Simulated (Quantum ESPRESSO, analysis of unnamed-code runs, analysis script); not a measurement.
# Where V_O puts its levels in Li2O (Fm-3m) (Quantum ESPRESSO)

Aim: transition levels and formation energies of V_O in Li2O (Fm-3m), from a cell of 81 host atoms with 1 O taken out.

Calculated with Quantum ESPRESSO 7.5; Quantum ESPRESSO plane-wave DFT, PBEsol, GBRV 1.5 PBEsol potentials.

## Step 1: Set-up

The cell holds 80 atoms: 54 Li and 26 O. Cell: a = 9.855 Å, b = 9.855 Å, c = 9.855 Å, α = 60.0°, β = 60.0°, γ = 60.0°. It derives from Li2O (space group Fm-3m). Nearest the centre at fractional (0.667, 0.333, 0.667): Li31 at 2.01 Å, Li44 at 2.01 Å, Li40 at 2.01 Å, Li58 at 2.01 Å, Li62 at 2.01 Å, Li34 at 2.01 Å, Li71 at 2.01 Å, Li68 at 2.01 Å.

As a file:

```
CELL_PARAMETERS angstrom
0.00000 6.96880 6.96880
6.96880 0.00000 6.96880
6.96880 6.96880 0.00000
ATOMIC_POSITIONS crystal
Li 0.25000 0.25000 0.25000
Li 0.08333 0.08333 0.08333
O 0.00000 0.00000 0.00000
Li 0.25000 0.25000 0.58333
Li 0.08333 0.08333 0.41667
O 0.00000 0.00000 0.33333
Li 0.25000 0.25000 0.91667
Li 0.08333 0.08333 0.75000
O 0.00000 0.00000 0.66667
Li 0.25000 0.58333 0.25000
Li 0.08333 0.41667 0.08333
O 0.00000 0.33333 0.00000
Li 0.25000 0.58333 0.58333
Li 0.08333 0.41667 0.41667
O 0.00000 0.33333 0.33333
Li 0.25000 0.58333 0.91667
Li 0.08333 0.41667 0.75000
O 0.00000 0.33333 0.66667
Li 0.25000 0.91667 0.25000
Li 0.08333 0.75000 0.08333
O 0.00000 0.66667 0.00000
Li 0.25000 0.91667 0.58333
Li 0.08333 0.75000 0.41667
O 0.00000 0.66667 0.33333
Li 0.25000 0.91667 0.91667
Li 0.08333 0.75000 0.75000
O 0.00000 0.66667 0.66667
Li 0.58333 0.25000 0.25000
Li 0.41667 0.08333 0.08333
O 0.33333 0.00000 0.00000
Li 0.58333 0.25000 0.58333
Li 0.41667 0.08333 0.41667
O 0.33333 0.00000 0.33333
Li 0.58333 0.25000 0.91667
Li 0.41667 0.08333 0.75000
O 0.33333 0.00000 0.66667
Li 0.58333 0.58333 0.25000
Li 0.41667 0.41667 0.08333
O 0.33333 0.33333 0.00000
Li 0.58333 0.58333 0.58333
Li 0.41667 0.41667 0.41667
O 0.33333 0.33333 0.33333
Li 0.58333 0.58333 0.91667
Li 0.41667 0.41667 0.75000
O 0.33333 0.33333 0.66667
Li 0.58333 0.91667 0.25000
Li 0.41667 0.75000 0.08333
O 0.33333 0.66667 0.00000
Li 0.58333 0.91667 0.58333
Li 0.41667 0.75000 0.41667
O 0.33333 0.66667 0.33333
Li 0.58333 0.91667 0.91667
Li 0.41667 0.75000 0.75000
O 0.33333 0.66667 0.66667
Li 0.91667 0.25000 0.25000
Li 0.75000 0.08333 0.08333
O 0.66667 0.00000 0.00000
Li 0.91667 0.25000 0.58333
Li 0.75000 0.08333 0.41667
O 0.66667 0.00000 0.33333
Li 0.91667 0.25000 0.91667
Li 0.75000 0.08333 0.75000
O 0.66667 0.00000 0.66667
Li 0.91667 0.58333 0.25000
Li 0.75000 0.41667 0.08333
O 0.66667 0.33333 0.00000
Li 0.91667 0.58333 0.58333
Li 0.75000 0.41667 0.41667
O 0.66667 0.33333 0.33333
Li 0.91667 0.58333 0.91667
Li 0.75000 0.41667 0.75000
Li 0.91667 0.91667 0.25000
Li 0.75000 0.75000 0.08333
O 0.66667 0.66667 0.00000
Li 0.91667 0.91667 0.58333
Li 0.75000 0.75000 0.41667
O 0.66667 0.66667 0.33333
Li 0.91667 0.91667 0.91667
Li 0.75000 0.75000 0.75000
O 0.66667 0.66667 0.66667
```

Screening for the image-charge correction: ε∞ = 2.94, ε0 = 7.43, from a response run on this crystal (DFPT, PBEsol, ph.x of Quantum ESPRESSO) at that run's own cell.

The relaxed host is scaled by +1.4 % along all axes; the dielectric constants are those of the unstrained host.

The cell's shortest repeat is 9.9 Å.

## Step 2: Quantum ESPRESSO: the charge states

Each charge needs its own total energy at its own relaxed structure. These runs start from structures relaxed at a lower cutoff in the same cell. A uniform background keeps charged cells neutral.

Method: Quantum ESPRESSO plane-wave DFT, PBEsol, GBRV 1.5 PBEsol potentials. One state in full; the table below says how the others differ.

File pw.in:

```
&CONTROL
  calculation = 'relax'
  prefix = 'pwscf'
  outdir = './tmp'
  pseudo_dir = './pseudo'
  tprnfor = .true.
  disk_io = 'low'
  nstep = 70
  forc_conv_thr = 0.00097
  etot_conv_thr = 0.0001
/
&SYSTEM
  ibrav = 0
  nat = 80
  ntyp = 2
  ecutwfc = 40
  ecutrho = 324
  nbnd = 162
  occupations = 'fixed'
  tot_charge = 2
  nosym = .true.
/
&ELECTRONS
  conv_thr = 8d-08
  electron_maxstep = 100
  mixing_beta = 0.5
/
&IONS
  ion_dynamics = 'bfgs'
/
ATOMIC_SPECIES
Li     6.9400 li_pbesol_v1.4.uspp.F.UPF
O     15.9990 o_pbesol_v1.2.uspp.F.UPF
CELL_PARAMETERS angstrom
   0.0000000000    6.9688021260    6.9688021260
   6.9688021260    0.0000000000    6.9688021260
   6.9688021260    6.9688021260    0.0000000000
ATOMIC_POSITIONS crystal
Li     0.2502759658    0.2503541782    0.2503566922
Li     0.0846551676    0.0794664591    0.0849468516
[... 28 atom lines left out ...]
Li     0.5697108058    0.2366661292    0.5691357394
[... 2 atom lines left out ...]
Li     0.5693686620    0.2369666121    0.9583359326
[... 5 atom lines left out ...]
Li     0.5699586255    0.6245235842    0.5692326277
[... 3 atom lines left out ...]
Li     0.3747332645    0.4308680289    0.7648221775
O      0.3355333053    0.3336672883    0.6666645289
[... 8 atom lines left out ...]
O      0.3354682980    0.6649533921    0.6667299336
[... 2 atom lines left out ...]
O      0.6667981489    0.0024983589   -0.0020128190
Li     0.9589962373    0.2363386040    0.5693364156
[... 3 atom lines left out ...]
Li     0.7644413043    0.0422275056    0.7638285377
O      0.6666571714    0.0025037547    0.6664719996
[... 4 atom lines left out ...]
Li     0.7646350294    0.4312801079    0.3742290771
[... 2 atom lines left out ...]
Li     0.7648295058    0.4315811470    0.7640733638
[... 8 atom lines left out ...]
O      0.6670875582    0.6652164263    0.6664376698
K_POINTS crystal
1
0.25 0.25 0.25 1.0
```

File pp_potential.in:

```
&INPUTPP
  prefix = 'pwscf'
  outdir = './tmp'
  filplot = 'potential.dat'
  plot_num = 11
/
&PLOT
  nfile = 1
  filepp(1) = 'potential.dat'
  iflag = 3
  output_format = 6
  fileout = 'potential.cube'
/
```

The run is started by

```sh
$ OMP_NUM_THREADS=1 mpirun -n 2 pw.x -in pw.in > pw.out
$ OMP_NUM_THREADS=1 mpirun -n 2 pp.x -in pp_potential.in > pp_potential.out
```

The log of the run:

```text
[shortened: banners, details of potentials and solvers, and blank lines are left out]
     bravais-lattice index     =            0
     lattice parameter (alat)  =      18.6240  a.u.
     unit-cell volume          =    4567.7360 (a.u.)^3
     number of atoms/cell      =           80
     number of atomic types    =            2
     number of electrons       =       316.00
     number of Kohn-Sham states=          162
     kinetic-energy cutoff     =      40.0000  Ry
     charge density cutoff     =     324.0000  Ry
     scf convergence threshold =      8.0E-08
     mixing beta               =       0.5000
     number of iterations used =            8  plain     mixing
     energy convergence thresh.=      1.0E-04
     force convergence thresh. =      9.7E-04
     Exchange-correlation= SLA  PW   PSX  PSC
                           (   1   4  10   8   0   0   0)
     nstep                     =           70
     crystal axes: (cart. coord. in units of alat)
               a(1) = (   0.000000   0.707107   0.707107 )
               a(2) = (   0.707107   0.000000   0.707107 )
               a(3) = (   0.707107   0.707107   0.000000 )
     PseudoPot. # 1 for Li read from file:
     li_pbesol_v1.4.uspp.F.UPF
     Pseudo is Ultrasoft, Zval =  3.0
     PseudoPot. # 2 for O  read from file:
     o_pbesol_v1.2.uspp.F.UPF
     Pseudo is Ultrasoft + core correction, Zval =  6.0
[...]
atomic species   valence    mass     pseudopotential
     Li                3.00     6.94000     Li( 1.00)
     O                 6.00    15.99900     O ( 1.00)
     No symmetry found
     site n.     atom                  positions (alat units)
         1        Li     tau(   1) = (   0.3540561   0.3540007   0.3539990  )
[...]
number of k points=     1
                       cart. coord. in units 2pi/alat
        k(    1) = (   0.1767767   0.1767767   0.1767767), wk =   2.0000000
     Dense  grid:   450159 G-vectors     FFT dimensions: ( 108, 108, 108)
     Smooth grid:   156301 G-vectors     FFT dimensions: (  75,  75,  75)
     starting charge     293.6563, renormalised to     316.0000
     Self-consistent Calculation
     iteration #  1     ecut=    40.00 Ry     beta= 0.50
     total energy              =   -1621.52773702 Ry
     estimated scf accuracy    <       2.48665808 Ry
     iteration #  2     ecut=    40.00 Ry     beta= 0.50
[...]
total energy              =   -1621.42592621 Ry
     estimated scf accuracy    <       0.00000058 Ry
     iteration # 11     ecut=    40.00 Ry     beta= 0.50
[...]
k = 0.1768 0.1768 0.1768 ( 19528 PWs)   bands (ev):
   -39.9780 -39.9643 -39.9586 -39.9573 -39.9458 -39.9404 -39.9392 -39.9264
[...]
highest occupied, lowest unoccupied level (ev):     2.4381    5.1871
!    total energy              =   -1621.42592637 Ry
     estimated scf accuracy    <       0.00000003 Ry
[...]
convergence has been achieved in  11 iterations
     Forces acting on atoms (cartesian axes, Ry/au):
     atom    1 type  1   force =    -0.00019187    0.00024932    0.00002778
[...]
Total force =     0.003200     Total SCF correction =     0.000188
[...]
bfgs converged in   1 scf cycles and   0 bfgs steps
[...]
End of BFGS Geometry Optimization
     Final energy             =   -1621.4259263720 Ry
[...]
ATOMIC_POSITIONS (crystal)
Li               0.2502759658        0.2503541782        0.2503566922
[...]
JOB DONE.
```

Wall time 2.6 min (2 MPI ranks of Arm Neoverse V1, shared host); peak memory 1.4 GiB.

The runs, on 2 MPI ranks of Arm Neoverse V1, shared host:

| charge | moment held (μB) | k-points | occupations | outcome | force calls | largest force component (eV/Å) | time |
| --- | --- | --- | --- | --- | --- | --- | --- |
| 0 | no spin | one point at (¼, ¼, ¼) | fixed | converged | 1 | 0.020 | 3.1 min |
| +2 | no spin | one point at (¼, ¼, ¼) | fixed | converged | 1 | 0.016 | 2.6 min |
| +1 | 1 | one point at (¼, ¼, ¼) | fixed | converged | 1 | 0.016 | 9 min |

## Step 3: Corrections and levels

A charged cell interacts with its periodic copies and the background. The energy of a point charge, screened by the host's static dielectric constant, removes the leading part. The potential at far atoms (Gaussian weight of 0.7 Å), less the host's and less the model's, gives a shift, which enters times the charge.

The host is the defect-free supercell at the same k-points; band edges come from the unit cell, dense mesh. Chemical potentials: Li (bcc) and O (O2 molecule), in the same program.

Quantum ESPRESSO, by state, in eV:

| charge | moment (μB) | energy over the host, electrons at the valence top | point-charge term | shift at far sites | its spread | correction |
| --- | --- | --- | --- | --- | --- | --- |
| 0 | 0 | 442.919 | 0.000 | -0.142 | 0.032 | 0.000 |
| +1 | 1 | 440.213 | 0.319 | -0.170 | 0.056 | 0.149 |
| +2 | 0 | 438.202 | 1.276 | -0.211 | 0.086 | 0.853 |

Potentials at atomic sites for charge +1, some of the atoms:

| atom | distance from the model charge, at the starting site (Å) | potential less the host's (eV) | point-charge model (eV) |
| --- | --- | --- | --- |
| Li31 | 2.200 | -0.151 | -0.273 |
| Li58 | 2.211 | -0.138 | -0.269 |
| O57 | 3.280 | -0.131 | -0.020 |
| O39 | 3.284 | -0.130 | -0.019 |
| Li35 | 3.877 | -0.116 | 0.050 |
| Li5 | 3.882 | -0.117 | 0.050 |
| Li53 | 3.888 | -0.115 | 0.050 |
| Li76 | 3.889 | -0.118 | 0.051 |
| Li8 | 3.893 | -0.116 | 0.051 |
| O6 | 4.656 | -0.182 | 0.108 |
| Li79 | 5.053 | -0.036 | 0.089 |
| Li28 | 5.061 | -0.035 | 0.089 |
| Li65 | 5.064 | -0.034 | 0.089 |
| O27 | 5.687 | -0.065 | 0.108 |
| Li47 | 6.030 | -0.124 | 0.132 |
| Li19 | 6.036 | -0.124 | 0.132 |

Levels between the charges obtained, the lowest state of each, in eV from the valence top:

| level | corrected | uncorrected |
| --- | --- | --- |
| (+2/+1) | 1.307 | 2.011 |
| (+1/0) | 2.557 | 2.706 |

Limit set by the element alone; other compounds of these elements are not counted. Chemical potentials from the elements' reference states: Li 0.00 eV, O -5.63 eV. Formation energies (Li-rich), with the Fermi level at the valence top and at the conduction bottom (gap 4.81 eV):

| charge | at valence top (eV) | at conduction bottom (eV) | correction included (eV) |
| --- | --- | --- | --- |
| +2 | -3.02 | 6.60 | 0.85 |
| +1 | -1.72 | 3.10 | 0.15 |
| 0 | 0.84 | 0.84 | 0.00 |

| Fermi level (eV) | lowest formation energy (eV) |
| --- | --- |
| 0.00 | -3.02 |
| 0.44 | -2.15 |
| 0.87 | -1.28 |
| 1.31 | -0.41 |
| 1.75 | 0.03 |
| 2.19 | 0.47 |
| 2.63 | 0.84 |
| 3.06 | 0.84 |
| 3.50 | 0.84 |
| 3.94 | 0.84 |
| 4.38 | 0.84 |
| 4.81 | 0.84 |

Limit set by the element alone; other compounds of these elements are not counted. Chemical potentials from the elements' reference states: O 0.00 eV, Li -2.81 eV. Formation energies (O-rich), with the Fermi level at the valence top and at the conduction bottom (gap 4.81 eV):

| charge | at valence top (eV) | at conduction bottom (eV) | correction included (eV) |
| --- | --- | --- | --- |
| +2 | 2.60 | 12.23 | 0.85 |
| +1 | 3.91 | 8.73 | 0.15 |
| 0 | 6.47 | 6.47 | 0.00 |

```
Fermi level (eV)  lowest formation energy (eV)
            0.00                          2.60
            0.44                          3.48
            0.87                          4.35
            1.31                          5.22
            1.75                          5.66
            2.19                          6.10
            2.63                          6.47
            3.06                          6.47
            3.50                          6.47
            3.94                          6.47
            4.38                          6.47
            4.81                          6.47
```

## Step 4: What came out

```json
{
  "gap of the host": "4.81 eV",
  "level (plus 2/plus 1)": "1.31 eV above the valence top",
  "level (plus 1/0)": "2.56 eV above the valence top",
  "formation energy at charge plus 2, Fermi level at the valence top, the exchanged atoms from their elements": "2.60 eV",
  "formation energy at charge plus 1, Fermi level at the valence top, the exchanged atoms from their elements": "3.91 eV",
  "formation energy at charge 0, Fermi level at the valence top, the exchanged atoms from their elements": "6.47 eV"
}
```

With Quantum ESPRESSO, V_O has (+2/+1) at 1.31 and (+1/0) at 2.56 eV above the valence top, in a gap of 4.81 eV (charges 0 to +2 were run). The largest correction, 0.853 eV at charge +2, is 1.276 eV from the point charge and -0.423 eV from the shift. The cell is strained by 1.40 % along each axis, and the dielectric constants are those of the unstrained crystal. The potential shift scatters over the far sites; times the charge that is up to 0.17 eV, a measure of how far the corrections hold. Under Li-rich conditions the lowest formation energy of the charges run is negative for Fermi levels from 0.00 to 1.72 eV. The elemental reference is the O2 molecule, taken at 0 K, with no correction of the binding and no zero-point energy. What this leaves open: one k-point off the zone centre stands for the whole zone; PBEsol makes the gap too small and tends to spread out bound carriers.

[Logs are printed without paths, hosts, clocks, repeated set-up lines and the standing remarks that a program may print on its own settings, such as how far it seeks lower states.]

[Hosts, paths, dates, database ids (printed as entryN), source tags and the programs' standing remarks are cut or masked in the printed files.]

[Where a table of states has a column of steps, it counts the stored structures, which are thinned; the runs took as many ionic steps or more.]

[For some hosts the program warned that the k-mesh of the response run may be too coarse for force constants and the static dielectric constant; such warnings are not shown here.]
